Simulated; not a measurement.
## Charge state 0 of P_C in SiC (P6_3mc)

How does the lattice of SiC (P6_3mc) respond to P_C at charge 0, and which states lie at the filling edge? The model is a cell of 108 host atoms with 1 C taken out and 1 P put in.

Calculated with an electronic-structure code; plane-wave PAW DFT, r2SCAN; relaxation and single points of a defect supercell.

### 1. Set-up

The cell holds 108 atoms: 54 Si, 53 C and 1 P. Cell: a = 9.236 Å, b = 9.236 Å, c = 15.108 Å, α = 90.0°, β = 90.0°, γ = 120.0°. It derives from SiC (space group P6_3mc). Nearest the centre at fractional (0.556, 0.444, 0.542): P59 at 0.00 Å, Si89 at 1.89 Å, Si53 at 1.89 Å, Si101 at 1.89 Å, Si51 at 1.89 Å, C23 at 3.08 Å, C47 at 3.08 Å, C11 at 3.08 Å.

Screening for the image-charge correction: ε∞ = (7.09, 7.09, 7.35), ε0 = (10.43, 10.43, 10.95), computed on the host (DFPT, PBEsol, on the r2SCAN cell), and a cell off the functional's own equilibrium shifts the ionic part.

The cell's shortest repeat is 9.2 Å.

The run is spin-polarised, with the moment locked to 1 μB.

### 2. Relaxing the atoms, r2SCAN

Each atom starts 0.05 Å or so off its site in a random direction: a symmetric start keeps its symmetry, and would miss off-centre moves and Jahn–Teller distortions. Forces are taken at one point at (¼, ¼, ¼). The electron count is odd, so at least one spin is unpaired; this run locks the moment at 1 μB.

Contents of q0_M1.relax/input.yaml:

```yaml
crystal:
  lattice:
    - [9.23599493, 0.0, 0.0]
    - [-4.61799746, 7.99860624, 0.0]
    - [0.0, 0.0, 15.1078644]
  atoms:
    - { symbol: Si, position: [0.11111111, 0.22222222, 0.8329854] }
    - { symbol: Si, position: [0.22222222, 0.11111111, 0.3329854] }
    - { symbol: Si, position: [0.22222222, 0.11111111, 0.66650102] }
[... 1 atom line left out ...]
    - { symbol: Si, position: [0.0, 0.0, 0.49972248] }
[... 3 atom lines left out ...]
    - { symbol: C, position: [0.11111111, 0.22222222, 0.70799668] }
[... 1 atom line left out ...]
    - { symbol: C, position: [0.22222222, 0.11111111, 0.54152848] }
[... 2 atom lines left out ...]
    - { symbol: Si, position: [0.22222222, 0.44444444, 0.3329854] }
    - { symbol: Si, position: [0.22222222, 0.44444444, 0.66650102] }
[... 1 atom line left out ...]
    - { symbol: Si, position: [0.0, 0.33333333, 0.49972248] }
[... 5 atom lines left out ...]
    - { symbol: C, position: [0.22222222, 0.44444444, 0.54152848] }
[... 5 atom lines left out ...]
    - { symbol: Si, position: [0.0, 0.66666667, 0.49972248] }
[... 2 atom lines left out ...]
    - { symbol: C, position: [0.0, 0.66666667, 0.37436694] }
[... 4 atom lines left out ...]
    - { symbol: Si, position: [0.44444444, 0.22222222, 0.8329854] }
    - { symbol: Si, position: [0.55555556, 0.11111111, 0.3329854] }
    - { symbol: Si, position: [0.55555556, 0.11111111, 0.66650102] }
[... 1 atom line left out ...]
    - { symbol: Si, position: [0.33333333, 0.0, 0.49972248] }
[... 2 atom lines left out ...]
    - { symbol: C, position: [0.33333333, 0.0, 0.37436694] }
    - { symbol: C, position: [0.44444444, 0.22222222, 0.70799668] }
[... 1 atom line left out ...]
    - { symbol: C, position: [0.55555556, 0.11111111, 0.54152848] }
[... 1 atom line left out ...]
    - { symbol: Si, position: [0.44444444, 0.55555556, 0.8329854] }
    - { symbol: Si, position: [0.55555556, 0.44444444, 0.3329854] }
    - { symbol: Si, position: [0.55555556, 0.44444444, 0.66650102] }
[... 1 atom line left out ...]
    - { symbol: Si, position: [0.33333333, 0.33333333, 0.49972248] }
[... 2 atom lines left out ...]
    - { symbol: C, position: [0.33333333, 0.33333333, 0.37436694] }
    - { symbol: C, position: [0.44444444, 0.55555556, 0.70799668] }
[... 1 atom line left out ...]
    - { symbol: P, position: [0.55555556, 0.44444444, 0.54152848] }
[... 2 atom lines left out ...]
    - { symbol: Si, position: [0.55555556, 0.77777778, 0.3329854] }
    - { symbol: Si, position: [0.55555556, 0.77777778, 0.66650102] }
[... 1 atom line left out ...]
    - { symbol: Si, position: [0.33333333, 0.66666667, 0.49972248] }
[... 2 atom lines left out ...]
    - { symbol: C, position: [0.33333333, 0.66666667, 0.37436694] }
[... 2 atom lines left out ...]
    - { symbol: C, position: [0.55555556, 0.77777778, 0.54152848] }
[... 5 atom lines left out ...]
    - { symbol: Si, position: [0.66666667, 0.0, 0.49972248] }
[... 3 atom lines left out ...]
    - { symbol: C, position: [0.77777778, 0.22222222, 0.70799668] }
[... 3 atom lines left out ...]
    - { symbol: Si, position: [0.77777778, 0.55555556, 0.8329854] }
    - { symbol: Si, position: [0.88888889, 0.44444444, 0.3329854] }
    - { symbol: Si, position: [0.88888889, 0.44444444, 0.66650102] }
[... 1 atom line left out ...]
    - { symbol: Si, position: [0.66666667, 0.33333333, 0.49972248] }
[... 2 atom lines left out ...]
    - { symbol: C, position: [0.66666667, 0.33333333, 0.37436694] }
    - { symbol: C, position: [0.77777778, 0.55555556, 0.70799668] }
[... 1 atom line left out ...]
    - { symbol: C, position: [0.88888889, 0.44444444, 0.54152848] }
[... 2 atom lines left out ...]
    - { symbol: Si, position: [0.88888889, 0.77777778, 0.3329854] }
    - { symbol: Si, position: [0.88888889, 0.77777778, 0.66650102] }
[... 1 atom line left out ...]
    - { symbol: Si, position: [0.66666667, 0.66666667, 0.49972248] }
[... 2 atom lines left out ...]
    - { symbol: C, position: [0.66666667, 0.66666667, 0.37436694] }
    - { symbol: C, position: [0.77777778, 0.88888889, 0.70799668] }
[... 1 atom line left out ...]
    - { symbol: C, position: [0.88888889, 0.77777778, 0.54152848] }
    - { symbol: C, position: [0.77777778, 0.88888889, 0.04152848] }
  host:
    repeats: [3, 3, 1]
    atoms:
      - { symbol: Si, position: [0.33333333, 0.66666667, 0.8329854] }
      - { symbol: Si, position: [0.66666667, 0.33333333, 0.3329854] }
      # ... 10 more atoms of the perfect host
basis:
  ecutwfc: 500
  xc_grid: 2
hamiltonian:
  xc: r2scan
  pseudopotentials: { kind: paw, paw: { folder: soft_1 } }
kpoints:
  mp_grid: { grid: [1, 1, 1], shift: [0.25, 0.25, 0.25] }
magnetization:
  spin_polarized: true
  initial_magnetization: 1
  spin_locking: { lock_magnetization: hard }
scf:
  occupations: { method: fixed }
  max_iter: 100
output:
  forces: true
  charged_corrections:
    epsilon: [7.09, 7.09, 7.35]
    static_epsilon: [10.43, 10.43, 10.95]
    defect_position: [0.555556, 0.444444, 0.541528]
relax:
  f_tol: 0.02
  max_steps: 80
  random_displacement: { amplitude: 0.05, seed: 3533 }
checkpoint:
  write: "../q0_M1.relax.run"
  compress: false
  write_wavefunctions: true
  write_every: 100000
```

Command:

```bash
> dft run input.yaml --threads 4 --pin off --max-ram 15073MiB --backend cpu --events-out ev --progress --plain --runs-dir out
```

Numbers of over 12 decimals in the logs are rounded to 6 here.

The program printed:

```text
[... repeated set-up lines and file paths are left out, and long positions are rounded to six places ...]
Warning: This run holds its total moment fixed (magnetization.spin_locking.lock_magnetization: hard) and mixes its density by anderson or broyden (scf.mixing.algorithm, typed or taken by auto). [...]
Engine: dft, x86_64-unknown-linux-gnu
Pseudopotentials: kind: paw
Pseudopotential: Si, paw, valence charge 4, recommended cutoff 500 eV (meta_gga), soft_1/Si.paw
Pseudopotential: C, paw, valence charge 4, recommended cutoff 500 eV (meta_gga), soft_1/C.paw
Pseudopotential: P, paw, valence charge 5, recommended cutoff 500 eV (meta_gga), soft_1/P.paw
Functional definition: r2SCAN
  parameter k0 = 0.174
  parameter k1 = 0.065
  parameter a1 = 4.9479
  exchange = r2scan_x(k0 = k0, k1 = k1, a1 = a1)
  correlation = r2scan_c
Crystal: 108 atoms, lattice volume = 1116.095 Å³
Basis set: ecut = 500 eV, 28399 PW (Γ), exchange–correlation on 144×144×240 points (8 copies of the dense FFT grid, shifted against one another)
Bands: 325, of which v1, the nominal top of the filled ones, is band 217 counted from 1 (216 counted from 0)
Symmetry: 1 space group operations
k-points: 1
Non-local potential: Si, projectors of the file, l = 0: 2, l = 1: 2, l = 2: 1
Non-local potential: C, projectors of the file, l = 0: 2, l = 1: 2, l = 2: 1
Non-local potential: P, projectors of the file, l = 0: 2, l = 1: 2, l = 2: 1
PAW form: soft (Blöchl's): semilocal exchange-correlation on the pseudo side does not see the compensation charge
PAW frozen core: Si, regenerated for the run's functional (the file was generated under x = pbe(κ = 0.804, μ = 0.219515), c = pbe(β = 0.066725))
PAW frozen core: C, regenerated for the run's functional (the file was generated under x = pbe(κ = 0.804, μ = 0.219515), c = pbe(β = 0.066725))
PAW frozen core: P, regenerated for the run's functional (the file was generated under x = pbe(κ = 0.804, μ = 0.219515), c = pbe(β = 0.066725))
PAW one-centre angular grid: Si, 302 points (default); XC on 160 Gauss nodes
PAW one-centre angular grid: C, 302 points (default); XC on 219 of its mesh's 2255 points in the sphere
PAW one-centre angular grid: P, 302 points (default); XC on 160 Gauss nodes
Initial density: superposition of atomic densities (chi_scale 0.1, normalization cell)
Starting moments: Σ|m| = 1 μB on 108 of 108 sites
Initial wavefunctions: pseudopotential atomic-orbital guess
Functional: x = r2scan, c = r2scan; τ floored in thin density (d = 2e-4 eV/Å³)
SCF iter   1: F=—  HF=-48704.694666 eV  |F-HF|=—  |Δ(HF+E_count)|=         —  Δρ=7.19e-2 (↑7.14e-2 ↓7.19e-2)  dr2=2.84e2  dr2_τ=7.39e0  dr2_m=7.26e-3  M=1.000 μB ∫|m|=1.001 μB  β_m=1.20  ethr=3.10e-3  ⟨swp⟩=6.0  Hψ=2236  notcnv=0  defer=210
preconditioner: auto → Resta (q_TF=auto, 2.330 Å⁻¹)  ε∞=3.8  [insulator: Δε(μ)=0.045 eV  Ē_g=13.732 eV  n_scr=244 (ndim 8)  ℏωp=23.1 eV  f_vac=0.000  ε∞_Penn≈3.8]
spin=Collinear: Resta preconditioning applied to the charge; magnetization (m = ρ↑ − ρ↓) channel mixes plain (no charge-response kernel on spin).
SCF iter   2: F=—  HF=-48648.927952 eV  |F-HF|=—  |Δ(HF+E_count)|=    5.58e1  Δρ=4.16e-2 (↑4.16e-2 ↓4.16e-2)  dr2=9.20e1  dr2_τ=3.95e-1  dr2_m=1.32e-3  M=1.000 μB ∫|m|=1.087 μB  β_m=1.20  ethr=3.10e-3  ⟨swp⟩=3.0  Hψ=1111  notcnv=0  defer=212  κ⁻¹=1.0e0(r=1)
SCF iter   3: F=—  HF=-48631.936289 eV  |F-HF|=—  |Δ(HF+E_count)|=    1.70e1  Δρ=1.59e-2 (↑1.59e-2 ↓1.59e-2)  dr2=7.92e0  dr2_τ=3.56e-2  dr2_m=1.77e-4  M=1.000 μB ∫|m|=1.176 μB  β_m=1.20  ethr=3.10e-3  ⟨swp⟩=3.0  Hψ=1003  notcnv=0  defer=210  κ⁻¹=6.1e-2(r=2)
SCF iter   4: F=—  HF=-48632.622578 eV  |F-HF|=—  |Δ(HF+E_count)|=   6.86e-1  Δρ=1.04e-2 (↑1.04e-2 ↓1.04e-2)  dr2=2.80e0  dr2_τ=1.47e-2  dr2_m=1.23e-4  M=1.000 μB ∫|m|=1.165 μB  β_m=1.20  ethr=1.83e-3  ⟨swp⟩=3.0  Hψ=953  notcnv=0  defer=213  κ⁻¹=3.8e-3(r=3)
SCF iter   5: F=—  HF=-48633.086899 eV  |F-HF|=—  |Δ(HF+E_count)|=   4.64e-1  Δρ=1.30e-3 (↑1.30e-3 ↓1.29e-3)  dr2=1.03e-1  dr2_τ=8.36e-4  dr2_m=2.59e-4  M=1.000 μB ∫|m|=1.132 μB  β_m=1.20  ethr=6.46e-4  ⟨swp⟩=4.5  Hψ=888  notcnv=0  defer=213  κ⁻¹=6.3e-5(r=4)
SCF iter   6: F=—  HF=-48633.076563 eV  |F-HF|=—  |Δ(HF+E_count)|=   1.03e-2  Δρ=7.80e-4 (↑7.62e-4 ↓7.80e-4)  dr2=2.67e-2  dr2_τ=1.33e-4  dr2_m=9.64e-5  M=1.000 μB ∫|m|=1.133 μB  β_m=1.20  ethr=2.38e-5  ⟨swp⟩=4.0  Hψ=796  notcnv=0  defer=213  κ⁻¹=6.0e-5(r=5)
SCF iter   7: F=—  HF=-48633.081934 eV  |F-HF|=—  |Δ(HF+E_count)|=   5.37e-3  Δρ=4.18e-4 (↑4.18e-4 ↓4.05e-4)  dr2=6.47e-3  dr2_τ=2.77e-5  dr2_m=4.84e-5  M=1.000 μB ∫|m|=1.138 μB  β_m=1.20  ethr=6.17e-6  ⟨swp⟩=4.0  Hψ=888  notcnv=0  defer=213  κ⁻¹=9.3e-6(r=6)
SCF iter   8: F=—  HF=-48633.082425 eV  |F-HF|=—  |Δ(HF+E_count)|=   4.91e-4  Δρ=2.48e-4 (↑2.39e-4 ↓2.48e-4)  dr2=1.77e-3  dr2_τ=9.10e-6  dr2_m=1.16e-5  M=1.000 μB ∫|m|=1.143 μB  β_m=1.20  ethr=1.49e-6  ⟨swp⟩=2.5  Hψ=1097  notcnv=0  defer=213  κ⁻¹=4.0e-6(r=7)
SCF iter   9: F=—  HF=-48633.083102 eV  |F-HF|=—  |Δ(HF+E_count)|=   6.77e-4  Δρ=7.55e-5 (↑6.97e-5 ↓7.55e-5)  dr2=2.33e-4  dr2_τ=1.45e-6  dr2_m=4.87e-6  M=1.000 μB ∫|m|=1.143 μB  β_m=1.20  ethr=4.08e-7  ⟨swp⟩=2.5  Hψ=880  notcnv=0  defer=213  κ⁻¹=8.9e-7(r=8)
SCF iter  10: F=—  HF=-48633.083167 eV  |F-HF|=—  |Δ(HF+E_count)|=   6.41e-5  Δρ=3.26e-5 (↑3.26e-5 ↓2.99e-5)  dr2=3.97e-5  dr2_τ=2.88e-7  dr2_m=2.09e-6  M=1.000 μB ∫|m|=1.140 μB  β_m=1.20  ethr=5.38e-8  ⟨swp⟩=2.5  Hψ=876  notcnv=0  defer=213  κ⁻¹=5.6e-7(r=8)
SCF iter  11: F=—  HF=-48633.083177 eV  |F-HF|=—  |Δ(HF+E_count)|=   1.02e-5  Δρ=3.16e-5 (↑3.16e-5 ↓1.84e-5)  dr2=3.34e-5  dr2_τ=8.96e-8  dr2_m=1.18e-6  M=1.000 μB ∫|m|=1.140 μB  β_m=1.20  ethr=2.31e-9  ⟨swp⟩=5.5  Hψ=2051  notcnv=0  κ⁻¹=1.0e-6(r=8)
SCF iter  12: F=—  HF=-48633.083177 eV  |F-HF|=—  |Δ(HF+E_count)|=   5.52e-7  Δρ=3.16e-5 (↑3.16e-5 ↓1.80e-5)  dr2=3.35e-5  dr2_τ=7.81e-8  dr2_m=1.09e-6  M=1.000 μB ∫|m|=1.140 μB  β_m=1.20  ethr=7.70e-9  ⟨swp⟩=1.5  Hψ=443  notcnv=0  defer=213  κ⁻¹=4.2e-9(r=8)
SCF iter  13: F=—  HF=-48633.083181 eV  |F-HF|=—  |Δ(HF+E_count)|=   3.81e-6  Δρ=2.58e-5 (↑2.58e-5 ↓1.71e-5)  dr2=2.36e-5  dr2_τ=6.32e-8  dr2_m=6.96e-7  M=1.000 μB ∫|m|=1.139 μB  β_m=1.20  ethr=7.70e-9  ⟨swp⟩=3.0  Hψ=877  notcnv=0  defer=213  κ⁻¹=1.7e-7(r=8)
SCF iter  14: F=—  HF=-48633.083186 eV  |F-HF|=—  |Δ(HF+E_count)|=   4.68e-6  Δρ=1.04e-5 (↑9.80e-6 ↓1.04e-5)  dr2=4.61e-6  dr2_τ=2.23e-8  dr2_m=6.94e-8  M=1.000 μB ∫|m|=1.138 μB  β_m=1.20  ethr=2.31e-9  ⟨swp⟩=3.0  Hψ=2501  notcnv=0  κ⁻¹=2.0e-6(r=8)
[...]
relax step   4: F+E_penalty+E_count = -48640.53763252 eV  Δ(F+E_penalty+E_count) = -1.549e-2 eV  max|allowed force component| = 2.119e-1 eV/Å  Δτ_max = 0.0348 Å  (7 SCF iters, dr2 threshold 1.28e-5 eV, accepted)
relax step   5: F+E_penalty+E_count = -48640.54863206 eV  Δ(F+E_penalty+E_count) = -1.100e-2 eV  max|allowed force component| = 3.288e-2 eV/Å  Δτ_max = 0.0205 Å  (7 SCF iters, dr2 threshold 2.81e-6 eV, accepted)
SCF iter   1: F=—  HF=-48640.549240 eV  |F-HF|=—  |Δ(HF+E_count)|=         —  Δρ=3.90e-5 (↑3.83e-5 ↓3.90e-5)  dr2=8.41e-5  dr2_τ=1.30e-5  dr2_m=1.80e-7  M=1.000 μB ∫|m|=1.160 μB  β_m=1.20  ethr=1.52e-7  ⟨swp⟩=5.0  Hψ=1237  notcnv=0  defer=213
SCF iter   2: F=—  HF=-48640.548792 eV  |F-HF|=—  |Δ(HF+E_count)|=   4.48e-4  Δρ=2.79e-5 (↑2.79e-5 ↓2.79e-5)  dr2=3.76e-5  dr2_τ=3.85e-8  dr2_m=1.24e-8  M=1.000 μB ∫|m|=1.160 μB  β_m=1.20  ethr=1.94e-8  ⟨swp⟩=2.5  Hψ=992  notcnv=0  defer=213  κ⁻¹=1.0e0(r=1)
SCF iter   3: F=—  HF=-48640.548785 eV  |F-HF|=—  |Δ(HF+E_count)|=   6.82e-6  Δρ=1.39e-5 (↑1.39e-5 ↓1.38e-5)  dr2=7.87e-6  dr2_τ=1.40e-8  dr2_m=1.24e-9  M=1.000 μB ∫|m|=1.160 μB  β_m=1.20  ethr=8.69e-9  ⟨swp⟩=2.5  Hψ=762  notcnv=0  defer=213  κ⁻¹=1.8e-1(r=2)
SCF iter   4: F=—  HF=-48640.548784 eV  |F-HF|=—  |Δ(HF+E_count)|=   9.61e-7  Δρ=5.53e-6 (↑5.42e-6 ↓5.53e-6)  dr2=1.40e-6  dr2_τ=3.02e-9  dr2_m=9.18e-10  M=1.000 μB ∫|m|=1.160 μB  β_m=1.20  ethr=1.82e-9  ⟨swp⟩=2.0  Hψ=767  notcnv=0  defer=213  κ⁻¹=1.2e-2(r=3)
SCF iter   5: F=—  HF=-48640.548784 eV  |F-HF|=—  |Δ(HF+E_count)|=   7.86e-8  Δρ=1.81e-6 (↑1.80e-6 ↓1.81e-6)  dr2=1.17e-7  dr2_τ=4.31e-10  dr2_m=6.25e-10  M=1.000 μB ∫|m|=1.160 μB  β_m=1.20  ethr=3.24e-10  ⟨swp⟩=2.5  Hψ=730  notcnv=0  defer=213  κ⁻¹=5.9e-4(r=4)
SCF iter   6: F=—  HF=-48640.548784 eV  |F-HF|=—  |Δ(HF+E_count)|=   3.16e-8  Δρ=8.69e-7 (↑8.63e-7 ↓8.69e-7)  dr2=2.31e-8  dr2_τ=1.10e-10  dr2_m=5.13e-10  M=1.000 μB ∫|m|=1.160 μB  β_m=1.20  ethr=2.31e-11  ⟨swp⟩=4.0  Hψ=1549  notcnv=0  κ⁻¹=2.8e-4(r=5)
SCF iter   7: F=-48640.548784 eV  HF=-48640.548784 eV  |F-HF|=4.51e-10  |Δ(HF+E_count)|=   5.28e-9  Δρ=3.57e-7 (↑3.57e-7 ↓3.43e-7)  dr2=4.34e-9  dr2_τ=1.91e-11  dr2_m=6.58e-11  M=1.000 μB ∫|m|=1.160 μB  ethr=5.34e-12  ⟨swp⟩=3.0  Hψ=1338  notcnv=0
SCF 6 converged in 7 iterations: F = -48640.548784 eV  dr2 = 4.34e-9
relax step   6: F+E_penalty+E_count = -48640.54878439 eV  Δ(F+E_penalty+E_count) = -1.523e-4 eV  max|allowed force component| = 1.185e-2 eV/Å  Δτ_max = 0.0016 Å  (7 SCF iters, accepted)
NSCF: frozen V_eff on 1 k-points
the band table was solved once a step of the walk had ended and its energy, with any forces and stress, was formed, with the checks that follow a solve (3490 applications of the Hamiltonian). They found nothing against the state; [...]
iter 1 solved again at ethr=1.01e-12 eV; its pass at ethr=3.10e-3 eV (dr2=4.36e-9 eV) is discarded
SCF iter   1: F=—  HF=-48640.548784 eV  |F-HF|=—  |Δ(HF+E_count)|=         —  Δρ=3.58e-7 (↑3.58e-7 ↓3.43e-7)  dr2=4.35e-9  dr2_τ=1.91e-11  dr2_m=6.51e-11  M=1.000 μB ∫|m|=1.160 μB  β_m=1.20  ethr=1.01e-12  ⟨swp⟩=2.5  Hψ=2285  notcnv=0
SCF iter   2: F=-48640.548784 eV  HF=-48640.548784 eV  |F-HF|=7.35e-10  |Δ(HF+E_count)|=  3.06e-10  Δρ=2.56e-7 (↑2.55e-7 ↓2.56e-7)  dr2=2.30e-9  dr2_τ=9.88e-12  dr2_m=4.18e-12  M=1.000 μB ∫|m|=1.160 μB  ethr=1.01e-12  ⟨swp⟩=2.0  Hψ=1079  notcnv=0
SCF 7 converged in 2 iterations: F = -48640.548784 eV  dr2 = 2.30e-9
NSCF: frozen V_eff on 1 k-points
the band table was solved once a step of the walk had ended and its energy, with any forces and stress, was formed, with the checks that follow a solve (2104 applications of the Hamiltonian). They found nothing against the state; [...]
SCF converged after 2 iterations
Stability not checked: this state was not tested for a lower state beside it, because the mixer in use, unlike msr1, does not test its closes by its own steps (another_mixer; see scf.mixing.algorithm and scf.lower_state_search)
Magnetization: 1.0000 μB (217.0000 up, 216.0000 down)
Absolute magnetization: 1.1644 μB (∫|ρ↑−ρ↓|, with the PAW one-centre terms)
Spin contamination: 0.0015 ħ² per cell (⟨S²⟩ above its minimum at these occupations)
Per-site moments (μB) at R_I (Å): [(0.00173258, 0.776217), (0.0018014, 0.772214), (0.00497268, 0.774403), [... 105 left out ...]
Free energy (F): -48640.548784 eV
Harris-Foulkes:  -48640.548784 eV  (|F-HF|=7.35e-10)
Internal energy: -48640.548784 eV  (E = F + TS)
E sigma→0 (E₀):  -48640.548784 eV
Fermi energy:    12.081250 (↑ 12.081250, ↓ 9.216776) eV
--- Per-component energies (eV) ---
  E_band       = 1404.327336
  E_kinetic    = 7215.882298
  E_local      = -5076.194361  (includes V_loc(G=0)·N_el)
  E_nonlocal   = 2393.859186
  E_hartree    = 1728.964053
  E_xc         = -5509.025339
  E_vxc        = -6377.217468  (∫ρ·V_xc dr)
  E_paw        = -33940.583913  (= ΣΔE_a)
  E_vpaw       = -506.214198  (= ΣTr[D̂ρ^β])
  E_aug_tail   = 0.000797  (compensation charges beyond the density's cutoff)
  E_vtau       = 296.282960  (kinetic-family band-sum trace: ∫τ·v_τ [+ j·A + Jᵃ·Aᵃ] dr)
  E_ewald      = -15447.920260
  E_core_change = -5.531245  (= ΣΔE_core)
  E_smearing   = -0.000000  (= −TS)
  E_closure    = 0.000000  (closes the sum)
  Σ components = -48640.548784   (vs F -48640.548784, Δ=0.00e0)
--- Forces (eV/Å), atoms counted from 1 ---
  atom   1  Si     0.00057961    -0.00005132     0.00004796
  atom   2  Si    -0.00078533     0.00076253    -0.00028979
  [... 8 atoms left out ...]
  atom  11  C     -0.00341873    -0.00140990    -0.00155582
  [... 11 atoms left out ...]
  atom  23  C      0.00008623    -0.00239607    -0.00182996
  [... 23 atoms left out ...]
  atom  47  C      0.00167672    -0.00114671     0.00016375
  [... 3 atoms left out ...]
  atom  51  Si    -0.00122489    -0.00047232     0.00852528
  [... 1 atom left out ...]
  atom  53  Si     0.00907865     0.00816649     0.00319545
  [... 5 atoms left out ...]
  atom  59  P      0.00307540    -0.00422478    -0.01226704
  [... 11 atoms left out ...]
  atom  71  C      0.00121082    -0.00053438    -0.00101436
  [... 17 atoms left out ...]
  atom  89  Si    -0.00991507     0.00428884     0.00099107
  [... 11 atoms left out ...]
  atom 101  Si    -0.00320168    -0.00682260     0.00154902
  [... 5 atoms left out ...]
  atom 107  C      0.00063177     0.00311447    -0.00090495
  [... 1 atom left out ...]
  max |Σ_I F_I| component: 4.43e-2 eV/Å
--- Band table (eV) ---
  k-point 0 ↑: bands = ["-6.4130", "-6.1196", "-5.9358", "-5.9091", [... 317 left out ...] "18.1813", "18.2162", "18.2293", "18.2519"]
  k-point 0 ↓: bands = ["-6.3947", "-6.1038", "-5.9160", "-5.8938", [... 317 left out ...] "18.2008", "18.2326", "18.2479", "18.2742"]
--- Relaxed structure (6 steps of the walk, 6 accepted, 0 SCFs on fresh bases) ---
  F+E_penalty+E_count = -48640.54878439 eV   max|allowed force component| = 1.185e-2 eV/Å
  atoms:
    - { symbol: Si, position: [0.111660, 0.220738, 0.833143] }
    - { symbol: Si, position: [0.220072, 0.110359, 0.330793] }
    [... 8 atoms left out ...]
    - { symbol: C, position: [0.218473, 0.106997, 0.542141] }
    [... 11 atoms left out ...]
    - { symbol: C, position: [0.218505, 0.445121, 0.541903] }
    [... 23 atoms left out ...]
    - { symbol: C, position: [0.553985, 0.107283, 0.541685] }
    [... 3 atoms left out ...]
    - { symbol: Si, position: [0.555872, 0.443591, 0.685804] }
    [... 1 atom left out ...]
    - { symbol: Si, position: [0.303021, 0.318691, 0.493815] }
    [... 5 atoms left out ...]
    - { symbol: P, position: [0.554378, 0.445363, 0.543187] }
    [... 11 atoms left out ...]
    - { symbol: C, position: [0.554450, 0.781087, 0.541903] }
    [... 17 atoms left out ...]
    - { symbol: Si, position: [0.679507, 0.319826, 0.494206] }
    [... 11 atoms left out ...]
    - { symbol: Si, position: [0.681081, 0.696736, 0.493816] }
    [... 5 atoms left out ...]
    - { symbol: C, position: [0.892704, 0.781174, 0.542133] }
    [... 1 atom left out ...]
```

Elapsed: 2.9 min, on 4 threads of Intel Xeon 6975P-C (Granite Rapids), shared host; peak memory 5.4 GiB.

(Part 1 of 2 ends here.)

[Logs are printed without paths, hosts, clocks, repeated set-up lines and the standing remarks that a program may print on its own settings, such as how far it seeks lower states.]

[Hosts, paths, dates, database ids (printed as entryN), source tags and the programs' standing remarks are cut or masked in the printed files.]

[A defect's name tells the site on which it was built; relaxed atoms can leave that site.]

[For some hosts the program warned that the k-mesh of the response run may be too coarse for force constants and the static dielectric constant; such warnings are not shown here.]
